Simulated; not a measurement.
# Al_Mg (−1) in a 72-atom cell of MgF2 (P4_2/mnm), part 2 of 2

Aim: the structure, spin and electronic states of Al_Mg in MgF2 (P4_2/mnm) with charge −1. The model is a cell of 72 host atoms with 1 Mg taken out and 1 Al put in.

Plane-wave PAW DFT, PBEsol; relaxation and single points of a defect supercell at fixed charge in a uniform background.

So far: Set-up; Relaxing the atoms, PBEsol.

## 3. Single point

Level of this step: plane-wave PAW DFT, PBEsol; single point of a charged defect supercell on the structure relaxed with PBEsol; PAW set soft_1.

The relaxed structure is kept and the sampling changed to a 2×2×2 shifted mesh. This run also reports how far each state near the gap is spread.

The sampling is now a 2×2×2 shifted mesh.

qm1.point/input.yaml

```yaml
crystal:
  checkpoint: "../qm1.relax.run"
  host: checkpoint
total_charge: -1
basis:
  ecutwfc: 420
  xc_grid: 2
hamiltonian:
  xc: pbesol
  pseudopotentials: { kind: paw, paw: { folder: soft_1 }, xc_functional: pbe }
kpoints:
  mp_grid: { grid: [2, 2, 2], shift: [0.5, 0.5, 0.5] }
scf:
  occupations: { method: fermi_dirac, width: 0.01 }
  max_iter: 80
output:
  forces: true
  eigenvalues: true
  charged_corrections:
    epsilon: [2.03, 2.03, 2.06]
    static_epsilon: [5.73, 5.73, 4.84]
    defect_position: [0.5, 0.5, 0.666667]
  eigenstates: { localisation: true }
  populations: true
  band_densities: [{ bands: [v1, v1] }, { bands: [c1, c1] }]
  write_density: true
  write_potential: true
  volumetric_format: npy
checkpoint:
  read: "../qm1.relax.run"
  write: "../qm1.point.run"
  compress: false
  write_wavefunctions: false
  write_every: 100000
```

Started as:

```bash
dft run input.yaml --threads 4 --pin off --max-ram 7536MiB --backend cpu --events-out ev --progress --plain --runs-dir out
```

Numbers of over 12 decimals in the logs are rounded to 6 here.

The program printed:

```text
[...]
Warning: the atoms were moved onto the symmetric positions of the space group found under crystal.symmetry.tolerance 1.0e-5 (fractional; [...]
Warning: checkpoint.read: the run can stay near the saved state's solution: 61 site(s) moved relative to the saved geometry (max |Δs| = 7.767e-6 fractional); [...]
crystal.checkpoint: the structure is that of <dir>, a `relax` run, at its step 10: its result, under pbesol at a charge of -1 e; 72 atoms read, 0 with a starting moment; crystal.structure_sha256 for this input is
[...]
Crystal: 72 atoms, lattice volume = 791.292 Å³
Basis set: ecut = 420 eV, 15483 PW (Γ), exchange–correlation on 128×128×128 points (8 copies of the dense FFT grid, shifted against one another)
Bands: 357, of which v1, the nominal top of the filled ones, is band 285 counted from 1 (284 counted from 0)
Symmetry: 4 space group operations
[...]
k-points: 3 of 8
[...]
iter 1 solved again at ethr=8.89e-8 eV; its pass at ethr=3.10e-3 eV (dr2=5.07e-4 eV) is discarded
[...]
SCF iter   5: F=-83030.295183 eV  HF=-83030.295183 eV  |F-HF|=2.14e-8  |Δ(HF+E_count)|=   1.26e-7  Δρ=3.60e-6  dr2=8.80e-8  ethr=1.75e-11  ⟨swp⟩=10.3  Hψ=7641  notcnv=0
SCF 1 converged in 5 iterations: F = -83030.295183 eV  dr2 = 8.80e-8
[...]
SCF converged after 5 iterations
Free energy (F): -83030.295183 eV
[...]
Internal energy: -83030.295183 eV  (E = F + TS)
E sigma→0 (E₀):  -83030.295183 eV
Fermi energy:    10.040583 eV
[...]
--- Forces (eV/Å), atoms counted from 1 ---
  atom   1  Mg    -0.00022059    -0.00022059     0.00236878
  atom   2  Mg    -0.00095170    -0.00095170    -0.00273228
  [... 12 atoms left out ...]
  atom  15  F     -0.00663503    -0.00663503     0.00108439
  [... 12 atoms left out ...]
  atom  28  F      0.00301780    -0.00394870    -0.00123555
  [... 4 atoms left out ...]
  atom  33  F     -0.00304242    -0.00375079     0.00077993
  atom  34  F      0.00394870    -0.00301780     0.00123555
  [... 13 atoms left out ...]
  atom  48  F     -0.00394870     0.00301780    -0.00123555
  [... 5 atoms left out ...]
  atom  54  F     -0.00301780     0.00394870     0.00123555
  [... 1 atom left out ...]
  atom  56  Mg     0.00318763     0.00318763    -0.00532456
  [... 5 atoms left out ...]
  atom  62  Mg    -0.00318763    -0.00318763     0.00532456
  [... 5 atoms left out ...]
  atom  68  Al     0.00000000     0.00000000     0.00000000
  [... 2 atoms left out ...]
  atom  71  F      0.00663503     0.00663503    -0.00108439
  [... 1 atom left out ...]
  max |Σ_I F_I| component: 8.67e-19 eV/Å
[...]
F Makov-Payne    = n/a  (the rows are of the electrons' constant alone; dft place-levels tells what screens the charge)
[...]
--- Band table (eV) ---
[...]
[... further k-points left out ...]
--- Löwdin populations: 72 sites ---
  site symbol       q [e]
     0     Mg      8.3938
     1     Mg      8.3852
  [... 12 atoms left out ...]
    14      F      7.6237
  [... 12 atoms left out ...]
    27      F      7.6246
  [... 4 atoms left out ...]
    32      F      7.7786
    33      F      7.6246
  [... 13 atoms left out ...]
    47      F      7.6246
  [... 5 atoms left out ...]
    53      F      7.6246
  [... 1 atom left out ...]
    55     Mg      8.4261
  [... 5 atoms left out ...]
    61     Mg      8.4261
  [... 5 atoms left out ...]
    67     Al      1.7136
  [... 2 atoms left out ...]
    70      F      7.6237
  [... 1 atom left out ...]
  spilling = 0.004419 (of n_electrons = 570.000000)
--- Band densities, each state counted as filled ---
  window                                       electrons  max residual (eV)  cut levels
  bands: [v1, v1]                               2.000000             2.3e-9           0
  bands: [c1, c1]                               2.000000             5.2e-5           0
```

Elapsed: 28 s, on 4 threads of Arm Neoverse V2, shared host; peak memory 3.3 GiB.

The column dr2 measures how far the density is from self-consistency, as an energy; F and HF (Harris–Foulkes) agree once it is small.

Under PBEsol at a 2×2×2 shifted mesh the largest force component on this structure is 0.01 eV/Å.

From eigenstates.tsv, first k-point; energies on the run's zero. The participation number counts the atoms that a state is spread over, of 72; bands count from 0.

```
spin  band  energy (eV)  occupation  participation  largest share on  share
both   279        1.830        2.00           31.1               F33   0.05
both   280        1.891        2.00           28.7               F23   0.05
both   281        1.896        2.00           23.5               F11   0.10
both   282        1.900        2.00           33.0                F5   0.05
both   283        2.094        2.00           41.6               F11   0.03
both   284        9.459        2.00           66.9              Al68   0.03
both   285       10.626        0.00           51.3              Al68   0.05
both   286       10.781        0.00           56.5               F23   0.02
both   287       10.806        0.00           63.0                F3   0.03
both   288       11.707        0.00           51.9               F11   0.04
both   289       11.779        0.00           54.6                F3   0.03
```

Under PBEsol at the first k-point of a 2×2×2 shifted mesh, the highest filled state is spread over 67 of 72 atoms, and the lowest empty one, 1.17 eV above it, is spread over 51 of 72 atoms.

Löwdin populations of the atoms near the centre, and their excess over far atoms of the same element, which can also hold differences between inequivalent host sites (the log counts sites from 0):

```
atom  distance from the centre (Å)  electrons  excess
Al68                          0.01      1.714       -
 F34                          1.85      7.625  -0.157
 F28                          1.85      7.625  -0.157
 F54                          1.86      7.625  -0.157
 F71                          1.86      7.624  -0.158
 F48                          1.86      7.625  -0.157
 F15                          1.86      7.624  -0.158
Mg56                          3.08      8.426   0.032
```

Smooth density of the highest filled band in the ab plane at fractional z = 0.667, through the centre, with atoms of Mg and F and Al within 0.45 Å of it.

Values in units of 1e-2 Å⁻³, 13 rows by 16 columns, each cell a mean:
```
0.2 0.3 0.3 0.2 0.2 0.1 0.1 0.2 0.2 0.3 0.3 0.3 0.2 0.1 0.2 0.2
0.3 0.3 0.3 0.2 0.1 1.2 0.5 0.2 0.3 0.4 0.3 0.2 0.1 1.2 0.3 0.2
0.3 0.2 0.2 0.2 0.1 0.8 0.4 0.2 0.3 0.3 0.4 0.4 0.2 1.0 0.3 0.1
0.2 0.1 0.3 0.1 0.2 0.2 0.3 0.4 0.3 0.1 0.2 0.3 0.4 0.2 0.2 0.2
0.2 0.2 1.8 0.6 0.2 0.4 0.5 0.7 0.5 1.0 3.1 0.3 0.3 0.4 0.3 0.3
0.2 0.1 0.1 0.1 0.3 0.5 0.9 1.1 0.8 0.4 0.5 0.1 0.3 0.4 0.4 0.3
0.2 0.3 0.3 0.3 0.3 0.4 0.9 0.7 0.7 1.0 0.7 0.4 0.3 0.3 0.3 0.2
0.3 0.3 0.4 0.3 0.1 1.0 1.0 0.6 1.1 1.0 0.6 0.4 0.1 0.4 0.1 0.2
0.3 0.3 0.4 0.4 0.2 1.3 1.7 0.2 0.6 0.5 0.4 0.3 0.2 1.7 0.5 0.1
0.2 0.2 0.1 0.2 0.4 0.2 0.2 0.3 0.3 0.2 0.2 0.2 0.1 0.1 0.1 0.2
0.2 0.1 1.5 0.5 0.2 0.4 0.4 0.4 0.2 0.2 1.5 0.3 0.2 0.3 0.3 0.3
0.2 0.1 0.6 0.2 0.2 0.3 0.4 0.3 0.2 0.1 0.7 0.2 0.2 0.3 0.3 0.3
0.2 0.2 0.2 0.2 0.2 0.3 0.3 0.2 0.2 0.2 0.2 0.2 0.2 0.3 0.3 0.2
```
Columns run along a (9.3 Å), rows up along b (9.3 Å). Atoms in or near the plane, at fractional coordinates: Mg at (0.00, 0.00), F at (0.36, 0.36), F at (0.15, 0.15), Mg at (0.00, 0.50), F at (0.35, 0.85), F at (0.15, 0.65), Mg at (0.50, 0.00), F at (0.85, 0.35), F at (0.65, 0.15), Al at (0.50, 0.50), F at (0.85, 0.85), F at (0.64, 0.64).

Smooth density of the lowest empty band in the ab plane at fractional z = 0.667, through the centre, with atoms of Mg and F and Al within 0.45 Å of it.

Ten steps, logarithmic in the rise over the least value, from '0' (0.00 × 1e-2 Å⁻³) to '9' (8.70 × 1e-2 Å⁻³), each cell a mean:
```
33343321110000011112222322
33443221110000111121101122
34433212540011122221046413
33333212675112222221267512
33222211463112223332145202
22111111111223322333211012
11123112223333211233322112
11367412344444246533332211
10247512445565369732332211
00014213456676548622222111
00000123456766553222222110
00111233456655665433221100
00112233345655676543211100
01122221254466766543111000
11122321598356665432154100
11222332488335554431277411
11222333333134443331045411
22111233322233322111101112
21013123333222213310122222
31256412332222126740123333
32377412222221014651233333
32133111221111001421233444
22221112111100000111233433
43333222111000001112233333
```
Columns run along a (9.3 Å), rows up along b (9.3 Å). Atoms in or near the plane, at fractional coordinates: Mg at (0.00, 0.00), F at (0.36, 0.36), F at (0.15, 0.15), Mg at (0.00, 0.50), F at (0.35, 0.85), F at (0.15, 0.65), Mg at (0.50, 0.00), F at (0.85, 0.35), F at (0.65, 0.15), Al at (0.50, 0.50), F at (0.85, 0.85), F at (0.64, 0.64).

Electrostatic potential energy in the ab plane at fractional z = 0.667, through the centre, with atoms of Mg and F and Al within 0.45 Å of it. With pseudopotentials it is smooth inside the atoms' cores, unlike the true potential.

Ten even steps from '0' (-45 eV) to '9' (11 eV), each cell a mean:
```
01689999998400168999999840
46899999878754689999988875
88999997314888899999832488
99999996102899999999610389
99999998436999999999732599
99999999889999999999988999
99965899999999997789999999
99621489999999962269999999
99511399999998840149999999
78754799999876763379999987
13789999998667678899999862
00689999997699768999999830
01689999997689768999999840
46899999866666679999987875
88999998312787899999832488
99999997201799999999710289
99999998645999999999832599
99999999999999999999988999
99965799999999997689999999
99721389999999972138999999
99610389999999961038999999
78854799999877885479999987
13799999998621379999999862
00689999998300068999999830
```
Columns run along a (9.3 Å; values clipped at the 3rd and 97th percentile), rows up along b (9.3 Å). Atoms in or near the plane, at fractional coordinates: Mg at (0.00, 0.00), F at (0.36, 0.36), F at (0.15, 0.15), Mg at (0.00, 0.50), F at (0.35, 0.85), F at (0.15, 0.65), Mg at (0.50, 0.00), F at (0.85, 0.35), F at (0.65, 0.15), Al at (0.50, 0.50), F at (0.85, 0.85), F at (0.64, 0.64).

From the caveats of place-levels on the PBEsol run of this state at a 2×2×2 shifted mesh, each cut to its opening words:

- charge −1: it parts from the run at its places by a charge that spreads by about 3.6 Å along one vector (1.6 Å or more is wide), by its potential at epsilon [2.03, 2.03, [...]
- charge −1: a band-filling correction moves a carrier to the host's band edge, which changes its energy by -0.578 eV
- charge −1: its alignment with the host at atomic sites is doubtful: the mean over the far sites moves by -0.0707 eV from their farther parts to their nearer, more than [...]

## 4. Results

* charge: −1
* total moment: none, the run has no spin polarisation
* energy gained in the first finished relaxation of this state as set up: 0.82 eV, from the randomly displaced start
* largest displacement from the ideal sites: 0.16 Å
* neighbours of Al68: F 1.85, F 1.85, F 1.85, F 1.85, F 1.86, F 1.86 Å
* move of Al68 off its site: 0.00 Å
* highest filled state at the first k-point: spread over 67 of 72 atoms
* lowest empty state at the first k-point: 1.17 eV above it, spread over 51 of 72 atoms

What this shows: At charge −1 the cell relaxes by 0.82 eV from its start (a figure that depends in part on that start) in its first finished relaxation; after the last one (PBEsol) atoms stand up to 0.16 Å from the ideal sites; at the first k-point the highest filled state is spread over 67 of 72 atoms and the lowest empty one lies 1.17 eV above it. place-levels (PBEsol) holds charge −1 at 0 μB, and puts (0/−1) at 6.96 eV (with band filling) above the valence top, with a gap of 6.89 eV. The energy fell by 0.824 eV from the randomly displaced start; against the sites as typed, F48 ends farthest off, by 0.16 Å, once the mean shift is taken out. Against a neutral run at the same places, place-levels reads the difference in charge as wide (3.64 Å where it is widest against the cell, wide from 1.59 Å); the carrier so read can be that of either run. Under PBEsol at a 2×2×2 shifted mesh, the place-levels run that reads this state adds a band-filling term of -0.58 eV, which it does where it finds carriers beyond a band edge of the host. Limits: PBEsol makes the gap too small and tends to spread out bound carriers.

[Logs are printed without paths, hosts, clocks, repeated set-up lines and the standing remarks that a program may print on its own settings, such as how far it seeks lower states.]

[Hosts, paths, dates, database ids (printed as entryN), source tags and the programs' standing remarks are cut or masked in the printed files.]

[A defect's name tells the site on which it was built; relaxed atoms can leave that site.]

[For some hosts the program warned that the k-mesh of the response run may be too coarse for force constants and the static dielectric constant; such warnings are not shown here.]
